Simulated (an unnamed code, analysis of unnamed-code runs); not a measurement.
**V_F (site 1) in Ba2ZnF6 (I4/mmm), charge +1**

How does the lattice of Ba2ZnF6 (I4/mmm) respond to V_F (site 1) at charge +1, and which states lie at the filling edge? The model is a cell of 54 host atoms with 1 F taken out.

Main program and level: unnamed code; plane-wave PAW DFT, PBEsol; relaxation and single points of a defect supercell at fixed charge in a uniform background.

## 1. The starting structure

The cell holds 53 atoms: 12 Ba, 6 Zn and 35 F. Its edges and angles: a = 8.216 Å, b = 12.323 Å, c = 8.441 Å, α = 104.1°, β = 104.1°, γ = 90.0°. It derives from Ba2ZnF6 (space group I4/mmm). Nearest the centre at fractional (0.374, 0.416, 0.498): Ba1 at 2.57 Å, Ba11 at 2.58 Å, Ba10 at 2.58 Å, Ba37 at 2.59 Å, F4 at 2.90 Å, F42 at 2.90 Å, F13 at 2.90 Å, F33 at 2.90 Å. The cell carries charge +1.

Known beforehand: the electronic dielectric constant, (2.72, 2.72, 2.66), and the static one, (22.51, 22.51, 20.31), from a response run on this crystal (DFPT, PBEsol) at that run's own cell.

The cell's shortest repeat is 8.2 Å. The defect is built on the structure that the defect-free cell relaxes to from random displacements, which lies below the symmetric one at these k-points.

## 2. Relaxation, PBEsol

Each atom starts 0.05 Å or so off its site in a random direction. Forces are taken at the zone centre alone. The cell holds 1 electron fewer than the neutral one, with a uniform background that keeps it neutral on the whole.

qp1.relax_smeared/input.yaml reads:

```yaml
crystal:
  lattice:
    - [0.0, -8.21559587, 0.0]
    - [12.32339381, 0.0, 0.0]
    - [-2.05389897, 2.05389897, 7.92570126]
  atoms:
    - { symbol: Ba, position: [0.42395473, 0.28272228, 0.69474323] }
    - { symbol: Ba, position: [0.07714702, 0.05167193, 0.30799799] }
    - { symbol: Zn, position: [0.25452557, 0.1666222, -0.00010647] }
    - { symbol: F, position: [0.2668996, 0.21041729, 0.23666752] }
    - { symbol: F, position: [0.22267827, 0.12136423, 0.75998073] }
    - { symbol: F, position: [0.28542775, -0.00079468, 0.00690804] }
    - { symbol: F, position: [0.12389019, 0.25236777, 0.51293648] }
    - { symbol: F, position: [0.37592177, 0.0823624, 0.49175507] }
    - { symbol: F, position: [-0.01222451, 0.15887785, -0.04889434] }
    - { symbol: Ba, position: [0.42386805, 0.61534048, 0.6966615] }
    - { symbol: Ba, position: [0.07279649, 0.38424565, 0.30552644] }
    - { symbol: Zn, position: [0.24713371, 0.50122883, -0.00195162] }
    - { symbol: F, position: [0.31161117, 0.54081328, 0.24074714] }
    - { symbol: F, position: [0.18718903, 0.46601067, 0.75567711] }
    - { symbol: F, position: [0.28476724, 0.33353257, -0.00979315] }
    - { symbol: F, position: [0.12547869, 0.58405018, 0.4977165] }
    - { symbol: F, position: [-0.00024535, 0.46449229, 0.0005078] }
    - { symbol: Ba, position: [0.4261571, 0.94962831, 0.69704093] }
    - { symbol: Ba, position: [0.07730203, 0.71731847, 0.30222717] }
    - { symbol: Zn, position: [0.24932545, 0.83206423, 0.00174033] }
    - { symbol: F, position: [0.32202855, 0.86815471, 0.24432917] }
    - { symbol: F, position: [0.18300761, 0.79323606, 0.7589177] }
    - { symbol: F, position: [0.19318314, 0.66708574, 0.00055415] }
    - { symbol: F, position: [0.12431915, 0.91564597, 0.49929388] }
    - { symbol: F, position: [0.37666453, 0.75042183, 0.50330202] }
    - { symbol: F, position: [0.00359752, 0.87000903, 0.01275485] }
    - { symbol: Ba, position: [0.91802041, 0.28488575, 0.69845747] }
    - { symbol: Ba, position: [0.57844666, 0.04710239, 0.29926834] }
    - { symbol: Zn, position: [0.74539291, 0.16661704, -0.00031576] }
    - { symbol: F, position: [0.84782175, 0.20118279, 0.23755999] }
    - { symbol: F, position: [0.66031691, 0.13279489, 0.75895019] }
    - { symbol: F, position: [0.71318561, -0.0033177, -0.0129484] }
    - { symbol: F, position: [0.62233623, 0.24824337, 0.48638889] }
    - { symbol: F, position: [0.87673651, 0.08439743, 0.5096113] }
    - { symbol: F, position: [0.51508751, 0.17600776, 0.06031722] }
    - { symbol: Ba, position: [0.92345722, 0.61585519, 0.69486812] }
    - { symbol: Ba, position: [0.57067472, 0.38536594, 0.29582898] }
    - { symbol: Zn, position: [0.75174999, 0.50167545, 0.00126451] }
    - { symbol: F, position: [0.80886557, 0.54329649, 0.24400094] }
    - { symbol: F, position: [0.68837906, 0.45883582, 0.75796678] }
    - { symbol: F, position: [0.71804816, 0.33576938, 0.00638044] }
    - { symbol: F, position: [0.62283689, 0.58290754, 0.49883997] }
    - { symbol: F, position: [0.86997494, 0.41615303, 0.4977314] }
    - { symbol: F, position: [0.49993032, 0.5332278, -0.00025274] }
    - { symbol: Ba, position: [0.92763981, 0.94781225, 0.70127805] }
    - { symbol: Ba, position: [0.57672162, 0.71776247, 0.3042902] }
    - { symbol: Zn, position: [0.75234437, 0.83165452, -0.00089764] }
    - { symbol: F, position: [0.80137653, 0.87540197, 0.2416708] }
    - { symbol: F, position: [0.69923223, 0.7879788, 0.7568153] }
    - { symbol: F, position: [0.80646433, 0.66671515, 0.00248241] }
    - { symbol: F, position: [0.62995315, 0.91741003, 0.50558753] }
    - { symbol: F, position: [0.87585913, 0.75022853, 0.49913601] }
    - { symbol: F, position: [0.49869596, 0.79923431, -0.00942876] }
  host:
    repeats: [1, 1, 1]
    atoms:
      - { symbol: Ba, position: [0.42395473, 0.28272228, 0.69474323] }
      - { symbol: Ba, position: [0.07714702, 0.05167193, 0.30799799] }
      # ... 52 more atoms of the perfect host
total_charge: 1
basis:
  ecutwfc: 420
  xc_grid: 2
hamiltonian:
  xc: pbesol
  pseudopotentials: { kind: paw, paw: { folder: soft_1 }, xc_functional: pbe }
kpoints:
  mp_grid: { grid: [1, 1, 1] }
scf:
  occupations: { method: fermi_dirac, width: 0.01 }
  max_iter: 60
output:
  forces: true
  charged_corrections:
    epsilon: [2.72, 2.72, 2.66]
    static_epsilon: [22.51, 22.51, 20.31]
    defect_position: [0.374047, 0.415912, 0.497908]
relax:
  f_tol: 0.01
  max_steps: 80
  random_displacement: { amplitude: 0.05, seed: 4675 }
checkpoint:
  write: "../qp1.relax_smeared.run"
  compress: false
  write_wavefunctions: true
  write_every: 100000
```

Run with:

```bash
dft run input.yaml --threads 4 --pin off --max-ram 11304MiB --backend cpu --events-out ev --progress --plain --runs-dir out
```

Numbers of over 12 decimals in the logs are rounded to 6 here.

What it wrote:

```text
[... repeated set-up lines and file paths are left out, and long positions are rounded to six places ...]
Engine: dft, aarch64-unknown-linux-gnu
Pseudopotentials: kind: paw
Pseudopotential: Ba, paw, valence charge 10, recommended cutoff 420 eV (normal), soft_1/Ba.paw
Pseudopotential: Zn, paw, valence charge 12, recommended cutoff 420 eV (normal), soft_1/Zn.paw
Pseudopotential: F, paw, valence charge 7, recommended cutoff 420 eV (normal), soft_1/F.paw
Functional definition: PBEsol
  exchange = pbesol_x
  correlation = pbesol_c
Crystal: 53 atoms, lattice volume = 802.430 Å³
Basis set: ecut = 420 eV, 15695 PW (Γ), exchange–correlation on 120×180×120 points (8 copies of the dense FFT grid, shifted against one another)
Bands: 271, of which v1, the nominal top of the filled ones, is band 218 counted from 1 (217 counted from 0)
Symmetry: 1 space group operations
k-points: 1
Non-local potential: Ba, projectors of the file, l = 0: 3, l = 1: 2, l = 2: 2, l = 3: 2
Non-local potential: Zn, projectors of the file, l = 0: 2, l = 1: 2, l = 2: 3, l = 3: 1
Non-local potential: F, projectors of the file, l = 0: 2, l = 1: 2, l = 2: 1
PAW form: soft (Blöchl's): semilocal exchange-correlation on the pseudo side does not see the compensation charge
PAW frozen core: Ba, regenerated for the run's functional, and the local potential with it (the file was generated under x = pbe(κ = 0.804, μ = 0.219515), c = pbe(β = 0.066725))
PAW frozen core: Zn, regenerated for the run's functional, and the local potential with it (the file was generated under x = pbe(κ = 0.804, μ = 0.219515), c = pbe(β = 0.066725))
PAW frozen core: F, regenerated for the run's functional, and the local potential with it (the file was generated under x = pbe(κ = 0.804, μ = 0.219515), c = pbe(β = 0.066725))
PAW one-centre angular grid: Ba, 194 points (default); XC on 64 Gauss nodes
PAW one-centre angular grid: Zn, 590 points (default); XC on 64 Gauss nodes
PAW one-centre angular grid: F, 110 points (default); XC on 64 Gauss nodes
Initial density: superposition of atomic densities (chi_scale 0.1, normalization cell, long waves kept (reshape's long-wave potential 0.40 eV rms))
Initial wavefunctions: pseudopotential atomic-orbital guess
Functional: x = pbesol(κ = 0.804, μ = 0.123457), c = pbesol(β = 0.046)
SCF iter   1: F=—  HF=-118200.153161 eV  |F-HF|=—  |Δ(HF+E_count)|=         —  Δρ=1.76e-1  dr2=2.05e2  ethr=3.10e-3  ⟨swp⟩=8.0  Hψ=1358  notcnv=0  defer=43
preconditioner: auto → Resta (q_TF=auto, 2.465 Å⁻¹)  ε∞=5.0  [insulator: Δε(μ)=0.914 eV  Ē_g=13.249 eV  σ=0.010 eV  W_gap=1.00  n_scr=198 (ndim 8)  ℏωp=26.6 eV  f_vac=0.000  D(μ)=0.00/eV (n_scr^D=0)  ε∞_Penn≈5.0]
SCF iter   2: F=—  HF=-118148.269460 eV  |F-HF|=—  |Δ(HF+E_count)|=    5.19e1  Δρ=3.11e-2  dr2=1.57e1  ethr=3.10e-3  ⟨swp⟩=4.0  Hψ=676  notcnv=0  defer=46
SCF iter   3: F=—  HF=-118143.230869 eV  |F-HF|=—  |Δ(HF+E_count)|=    5.04e0  Δρ=1.89e-2  dr2=5.66e0  ethr=3.10e-3  ⟨swp⟩=4.0  Hψ=464  notcnv=0  defer=44
SCF iter   4: F=—  HF=-118141.610580 eV  |F-HF|=—  |Δ(HF+E_count)|=    1.62e0  Δρ=1.37e-2  dr2=1.33e0  ethr=1.30e-3  ⟨swp⟩=4.0  Hψ=421  notcnv=0  defer=44
SCF iter   5: F=—  HF=-118141.234199 eV  |F-HF|=—  |Δ(HF+E_count)|=   3.76e-1  Δρ=3.48e-3  dr2=2.03e-1  ethr=3.05e-4  ⟨swp⟩=9.0  Hψ=786  notcnv=0  defer=45
SCF iter   6: F=—  HF=-118141.185143 eV  |F-HF|=—  |Δ(HF+E_count)|=   4.91e-2  Δρ=1.81e-3  dr2=2.20e-2  ethr=4.65e-5  ⟨swp⟩=7.0  Hψ=436  notcnv=0  defer=46
SCF iter   7: F=—  HF=-118141.185051 eV  |F-HF|=—  |Δ(HF+E_count)|=   9.24e-5  Δρ=9.87e-4  dr2=6.12e-3  ethr=5.05e-6  ⟨swp⟩=7.0  Hψ=541  notcnv=0  defer=45
SCF iter   8: F=—  HF=-118141.185035 eV  |F-HF|=—  |Δ(HF+E_count)|=   1.55e-5  Δρ=3.74e-4  dr2=9.36e-4  ethr=1.40e-6  ⟨swp⟩=2.0  Hψ=409  notcnv=0  defer=44
SCF iter   9: F=—  HF=-118141.185663 eV  |F-HF|=—  |Δ(HF+E_count)|=   6.28e-4  Δρ=1.36e-4  dr2=1.36e-4  ethr=2.15e-7  ⟨swp⟩=2.0  Hψ=415  notcnv=0  defer=44
SCF iter  10: F=—  HF=-118141.185641 eV  |F-HF|=—  |Δ(HF+E_count)|=   2.22e-5  Δρ=5.82e-5  dr2=2.57e-5  ethr=3.11e-8  ⟨swp⟩=2.0  Hψ=399  notcnv=0  defer=44
SCF iter  11: F=—  HF=-118141.185643 eV  |F-HF|=—  |Δ(HF+E_count)|=   1.65e-6  Δρ=2.64e-5  dr2=5.87e-6  ethr=5.89e-9  ⟨swp⟩=2.0  Hψ=431  notcnv=0  defer=44
SCF iter  12: F=-118141.185643 eV  HF=-118141.185643 eV  |F-HF|=8.64e-8  |Δ(HF+E_count)|=   8.18e-7  Δρ=5.04e-6  dr2=3.50e-7  ethr=5.73e-10  ⟨swp⟩=4.0  Hψ=844  notcnv=0
SCF 1 converged in 12 iterations: F = -118141.185643 eV  dr2 = 3.50e-7
  greatest PAW one-centre occupation: 0.995 electrons in one spin orbital (limit 2), on the Zn atom at site 37 (counted from 0), in its partial waves of l = 2
relax step   1: F+E_penalty+E_count = -118141.18564348 eV  Δ(F+E_penalty+E_count) = +0.000e0 eV  max|allowed force component| = 1.273e0 eV/Å  Δτ_max = 0.0000 Å  (12 SCF iters, dr2 threshold 2.50e-6 eV, accepted)
[... the SCF cycles and remarks between the steps are left out from here to the last step ...]
relax step   2: F+E_penalty+E_count = -118141.87196228 eV  Δ(F+E_penalty+E_count) = -6.863e-1 eV  max|allowed force component| = 8.179e-1 eV/Å  Δτ_max = 0.1949 Å  (7 SCF iters, dr2 threshold 1.00e-4 eV, accepted)
relax step   3: F+E_penalty+E_count = -118142.19658395 eV  Δ(F+E_penalty+E_count) = -3.246e-1 eV  max|allowed force component| = 5.189e-1 eV/Å  Δτ_max = 0.2000 Å  (7 SCF iters, dr2 threshold 4.18e-5 eV, accepted)
relax step   4: F+E_penalty+E_count = -118142.32340068 eV  Δ(F+E_penalty+E_count) = -1.268e-1 eV  max|allowed force component| = 2.125e-1 eV/Å  Δτ_max = 0.2000 Å  (7 SCF iters, dr2 threshold 1.00e-4 eV, accepted)
relax step   5: F+E_penalty+E_count = -118142.37216039 eV  Δ(F+E_penalty+E_count) = -4.876e-2 eV  max|allowed force component| = 7.681e-2 eV/Å  Δτ_max = 0.2000 Å  (7 SCF iters, dr2 threshold 7.58e-6 eV, accepted)
relax step   6: F+E_penalty+E_count = -118142.40782683 eV  Δ(F+E_penalty+E_count) = -3.567e-2 eV  max|allowed force component| = 3.230e-2 eV/Å  Δτ_max = 0.1864 Å  (8 SCF iters, dr2 threshold 7.71e-7 eV, accepted)
relax step   7: F+E_penalty+E_count = -118142.40534909 eV  Δ(F+E_penalty+E_count) = +2.478e-3 eV  max|allowed force component| = 9.319e-2 eV/Å  Δτ_max = 0.1508 Å  (9 SCF iters, dr2 threshold 1.36e-7 eV, rejected (line search))
relax step   8: F+E_penalty+E_count = -118142.41481727 eV  Δ(F+E_penalty+E_count) = -6.990e-3 eV  max|allowed force component| = 1.467e-2 eV/Å  Δτ_max = 0.0754 Å  (8 SCF iters, accepted)
relax step   9: F+E_penalty+E_count = -118142.41278787 eV  Δ(F+E_penalty+E_count) = +2.029e-3 eV  max|allowed force component| = 9.227e-2 eV/Å  Δτ_max = 0.0644 Å  (8 SCF iters, rejected (line search))
relax step  10: F+E_penalty+E_count = -118142.41591811 eV  Δ(F+E_penalty+E_count) = -1.101e-3 eV  max|allowed force component| = 2.429e-3 eV/Å  Δτ_max = 0.0276 Å  (7 SCF iters, accepted)
relax step  11: F+E_penalty+E_count = -118142.41596907 eV  Δ(F+E_penalty+E_count) = -5.096e-5 eV  max|allowed force component| = 1.228e-2 eV/Å  Δτ_max = 0.0179 Å  (7 SCF iters, accepted)
SCF iter   1: F=—  HF=-118142.415288 eV  |F-HF|=—  |Δ(HF+E_count)|=         —  Δρ=2.67e-4  dr2=3.14e-4  ethr=5.41e-7  ⟨swp⟩=4.0  Hψ=651  notcnv=0  defer=49
SCF iter   2: F=—  HF=-118142.415216 eV  |F-HF|=—  |Δ(HF+E_count)|=   7.23e-5  Δρ=1.21e-4  dr2=7.00e-5  ethr=7.20e-8  ⟨swp⟩=2.0  Hψ=517  notcnv=0  defer=49
SCF iter   3: F=—  HF=-118142.416045 eV  |F-HF|=—  |Δ(HF+E_count)|=   8.29e-4  Δρ=2.48e-5  dr2=3.41e-6  ethr=1.61e-8  ⟨swp⟩=2.0  Hψ=427  notcnv=0  defer=49
SCF iter   4: F=—  HF=-118142.416044 eV  |F-HF|=—  |Δ(HF+E_count)|=   3.32e-7  Δρ=1.17e-5  dr2=7.44e-7  ethr=7.83e-10  ⟨swp⟩=2.0  Hψ=413  notcnv=0  defer=49
SCF iter   5: F=—  HF=-118142.416044 eV  |F-HF|=—  |Δ(HF+E_count)|=   6.22e-8  Δρ=3.98e-6  dr2=1.14e-7  ethr=1.71e-10  ⟨swp⟩=2.0  Hψ=403  notcnv=0  defer=49
SCF iter   6: F=-118142.416044 eV  HF=-118142.416044 eV  |F-HF|=3.34e-8  |Δ(HF+E_count)|=   1.18e-8  Δρ=2.32e-6  dr2=2.57e-8  ethr=2.29e-11  ⟨swp⟩=4.0  Hψ=730  notcnv=0
SCF 12 converged in 6 iterations: F = -118142.416044 eV  dr2 = 2.57e-8
relax step  12: F+E_penalty+E_count = -118142.41604436 eV  Δ(F+E_penalty+E_count) = -7.529e-5 eV  max|allowed force component| = 3.814e-3 eV/Å  Δτ_max = 0.0041 Å  (6 SCF iters, accepted)
NSCF: frozen V_eff on 1 k-points
the band table was solved once a step of the walk had ended and its energy, with any forces and stress, was formed, with the checks that follow a solve (1138 applications of the Hamiltonian). They found nothing against the state; [...]
SCF converged after 6 iterations
Free energy (F): -118142.416044 eV
Harris-Foulkes:  -118142.416044 eV  (|F-HF|=3.34e-8)
Internal energy: -118142.416044 eV  (E = F + TS)
E sigma→0 (E₀):  -118142.416044 eV
Fermi energy:    7.941856 eV
--- Per-component energies (eV) ---
  E_band       = -899.873392
  E_kinetic    = 9698.805888
  E_local      = -37569.069490  (includes V_loc(G=0)·N_el)
  E_nonlocal   = 9169.268338
  E_hartree    = 14342.789805
  E_xc         = -5483.900945
  E_vxc        = -5277.920165  (∫ρ·V_xc dr)
  E_paw        = -79435.531414  (= ΣΔE_a)
  E_vpaw       = -5606.562769  (= ΣTr[D̂ρ^β])
  E_aug_tail   = 0.022799  (compensation charges beyond the density's cutoff)
  E_ewald      = -28872.887905
  E_core_change = 8.086879  (= ΣΔE_core)
  E_smearing   = -0.000000  (= −TS)
  E_closure    = 0.000000  (closes the sum)
  E_deformation_potential = 16.188612  (in the stress; not in F)
  Σ components = -118142.416044   (vs F -118142.416044, Δ=0.00e0)
--- Forces (eV/Å), atoms counted from 1 ---
  atom   1  Ba     0.00278339    -0.00018518     0.00146158
  atom   2  Ba    -0.00182315     0.00036014    -0.00122173
  [... 1 atom left out ...]
  atom   4  F     -0.00095298    -0.00032360    -0.00044232
  [... 5 atoms left out ...]
  atom  10  Ba    -0.00018052     0.00102696    -0.00104305
  atom  11  Ba     0.00302187     0.00053120     0.00129133
  [... 1 atom left out ...]
  atom  13  F     -0.00106367     0.00012907    -0.00012972
  atom  14  F     -0.00125003     0.00033801     0.00039783
  [... 18 atoms left out ...]
  atom  33  F     -0.00145496     0.00004404     0.00021393
  [... 3 atoms left out ...]
  atom  37  Ba     0.00381486    -0.00090674     0.00066659
  [... 2 atoms left out ...]
  atom  40  F     -0.00154481     0.00004920    -0.00052831
  [... 1 atom left out ...]
  atom  42  F     -0.00068713    -0.00020821    -0.00168262
  [... 11 atoms left out ...]
  max |Σ_I F_I| component: 2.60e-5 eV/Å
--- Charged-cell corrections in eV (Makov–Payne, q = +1.000 e, ε = [22.510, 22.510, 20.310]) ---
  F (periodic)     = -118142.416044  (uncorrected; the corrections below are reported, never added to it)
  E_corr1          = +0.096712  (monopole, q²α_M/2ε̄L, of the cell on which ε is isotropic)
  F Makov-Payne    = -118142.319332  (F + E_corr1; no measured alignment; for a localised charge, not one spread in a band: unchecked)
  no potential alignment in this run, which stands beside a crystal: run the host's input off dft write-host-input, and read the two finished runs by dft place-levels (neither reads a slab, a wire or a sheet, whose cell leaves a vacuum)
--- Band table (eV) ---
  k-point 0: bands = ["-18.6351", "-18.4999", "-18.4364", "-18.4316", [... 263 left out ...] "15.2549", "15.2745", "15.3120", "15.3295"]
--- Relaxed structure (12 steps of the walk, 10 accepted, 0 SCFs on fresh bases) ---
  F+E_penalty+E_count = -118142.41604436 eV   max|allowed force component| = 3.814e-3 eV/Å
  atoms:
    - { symbol: Ba, position: [0.423650, 0.273117, 0.711461] }
    - { symbol: Ba, position: [0.077570, 0.048607, 0.301652] }
    [... 1 atom left out ...]
    - { symbol: F, position: [0.307085, 0.247960, 0.245625] }
    [... 5 atoms left out ...]
    - { symbol: Ba, position: [0.432344, 0.629658, 0.717925] }
    - { symbol: Ba, position: [0.060445, 0.382775, 0.298085] }
    [... 1 atom left out ...]
    - { symbol: F, position: [0.273984, 0.518128, 0.228118] }
    - { symbol: F, position: [0.251788, 0.461822, 0.749918] }
    [... 18 atoms left out ...]
    - { symbol: F, position: [0.611835, 0.255999, 0.495930] }
    [... 3 atoms left out ...]
    - { symbol: Ba, position: [0.584645, 0.382364, 0.288098] }
    [... 2 atoms left out ...]
    - { symbol: F, position: [0.632051, 0.454927, 0.755207] }
    [... 1 atom left out ...]
    - { symbol: F, position: [0.612657, 0.575001, 0.495496] }
    [... 11 atoms left out ...]
```

Wall time 72 s (4 threads of Arm Neoverse V1, shared host); peak memory 1.1 GiB.

The steps of the relaxation:

| step | energy less that of the first step (eV) | largest force component (eV/Å) |
| --- | --- | --- |
| 1 | 0.0000 | 1.2725 |
| 2 | -0.6863 | 0.8178 |
| 3 | -1.0109 | 0.5189 |
| 4 | -1.1378 | 0.2125 |
| 5 | -1.1865 | 0.0768 |
| 6 | -1.2222 | 0.0323 |
| 7 | -1.2197 | 0.0932 |
| 8 | -1.2292 | 0.0147 |
| 9 | -1.2271 | 0.0923 |
| 10 | -1.2303 | 0.0024 |
| 11 | -1.2303 | 0.0123 |
| 12 | -1.2304 | 0.0038 |

Relaxation steps 7, 9 were tried and not accepted.

The atoms that moved most (Å, from the sites as typed, ahead of the random displacement, the mean shift of all atoms taken out):

| atom | dx | dy | dz | length |
| --- | --- | --- | --- | --- |
| F17 | 0.409 | 0.011 | -0.560 | 0.693 |
| F15 | -0.037 | 0.468 | -0.329 | 0.574 |
| F35 | 0.344 | 0.002 | -0.423 | 0.545 |
| F4 | 0.445 | -0.306 | 0.072 | 0.544 |
| F44 | -0.364 | 0.007 | 0.400 | 0.541 |
| F14 | -0.039 | -0.537 | -0.044 | 0.540 |
| F9 | -0.289 | 0.006 | 0.436 | 0.523 |
| F40 | -0.042 | 0.463 | -0.021 | 0.465 |

The largest force component ends at 0.0038 eV/Å, within the tolerance of 0.01 eV/Å. The energy fell by 1.23 eV, counted from the randomly displaced start.

The atoms nearest to the centre after the run:

| atom | distance (Å) |
| --- | --- |
| F14 | 2.512 |
| F4 | 2.531 |
| F40 | 2.587 |
| Ba11 | 2.683 |
| Ba37 | 2.727 |
| Ba1 | 2.775 |
| F33 | 2.775 |
| F42 | 2.780 |
| Ba10 | 2.793 |
| F16 | 2.801 |
| F13 | 2.817 |
| F7 | 2.835 |

(Part 1 of 2 ends here.)

[Logs are printed without paths, hosts, clocks, repeated set-up lines and the standing remarks that a program may print on its own settings, such as how far it seeks lower states.]

[Hosts, paths, dates, database ids (printed as entryN), source tags and the programs' standing remarks are cut or masked in the printed files.]

[A defect's name tells the site on which it was built; relaxed atoms can leave that site.]

[For some hosts the program warned that the k-mesh of the response run may be too coarse for force constants and the static dielectric constant; such warnings are not shown here.]
